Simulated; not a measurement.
## GaSb (F-43m): optical mode 1, doublet against strain, fitted and tested on a withheld row

The database entry behind the starting cell differs from later determinations by our own check (about 0.4 % long), so it need not match the best structure at ambient conditions.

System: GaSb (F-43m), 1 Ga and 1 Sb in the cell. From the study “GaSb (F-43m): modes against uniaxial strain along [001]”.

Method: DFT LDA, scalar-relativistic, plane waves, PAW; PAW set soft_1. Settings shared by all rows: cutoff 420 eV, 12×12×12 k-mesh, Gaussian occupations. These are harmonic frequencies at zero temperature: anharmonic shifts, linewidths and thermal expansion are left out. Spin-orbit coupling is left out, which can matter for the heavy elements here. The PAW files were made for PBE; the program adapts parts of them to the functional of the run, but their partial waves stay those of PBE, an approximation that was not tested in this session. Only the zone centre was solved, so an instability at another wavevector cannot show here. The k mesh is shifted off Γ, so the gap on the mesh misses a band edge that lies there. The shift also lowers the symmetry that the program can use, which splits degenerate modes slightly; labels are left out.

Optical modes are counted from below at rest and tracked from member to member by their patterns, and modes that stay within 0.3 cm⁻¹ of each other stand once; labels, where given, are those at rest; the edges not held and the atoms are relaxed in each cell; all runs use 12×12×12 k points and Gaussian smearing of 0.015 eV.

The table, with one value held back:

```
strain (%)  optical mode 1, doublet (cm⁻¹)
        -4                               ?
        -3                          229.05
        -2                          228.11
        -1                          227.05
         0                          225.87
         1                          224.54
         2                          223.11
         3                          221.57
         4                          219.92
```

Q: Choose a law, fit it, and give the withheld optical mode 1, doublet (strain = -4 %).

**Law.** A mode that keeps its pattern shifts smoothly with strain, linearly at first; a cubic holds the slope and its change. In symbols, ω = c0 + c1 x + c2 x² + c3 x³, x in %, with optical mode 1, doublet in cm⁻¹.

**Fit.** Least squares on 8 rows gives c0 = 225.859, c1 = -1.2545, c2 = -0.061245 and c3 = 9.0909e-4.

```
strain (%)  computed      fit  computed − fit
        -3    229.05  229.047           0.003
        -2    228.11  228.116          -0.006
        -1    227.05  227.051          -0.001
         0    225.87  225.859           0.011
         1    224.54  224.544          -0.004
         2    223.11  223.112          -0.002
         3    221.57  221.569           0.001
         4    219.92  219.919           0.001
```

At zero strain the mode shifts by -1.25 cm⁻¹, or -0.555 %, for each percent of strain.

**Prediction.** At strain = -4 % the law predicts 229.839 cm⁻¹. The computed value is 229.85 cm⁻¹, 0.011 above the prediction (under 0.1 % of it). The row lies beyond the fitted rows, so this is an extrapolation. The miss is 2.3 times the rms residual of the fit, 0.005.

Measured cost of this study's runs, whether or not they are used above (LDA, GaSb, 2 atoms, k-mesh 12×12×12, cutoff 420 eV), all on 4 threads of Intel Xeon Platinum 8375C at 2.90GHz (Ice Lake), shared host:

| run | runs | wall time |
| --- | --- | --- |
| cell relaxation | 10 | 10 to 36 s each |
| DFPT phonons | 9 | 28 to 87 s each |

[Logs are printed without paths, hosts, clocks, repeated set-up lines and the standing remarks that a program may print on its own settings, such as how far it seeks lower states.]

[Hosts, paths, dates, database ids (printed as entryN), source tags and the programs' standing remarks are cut or masked in the printed files.]
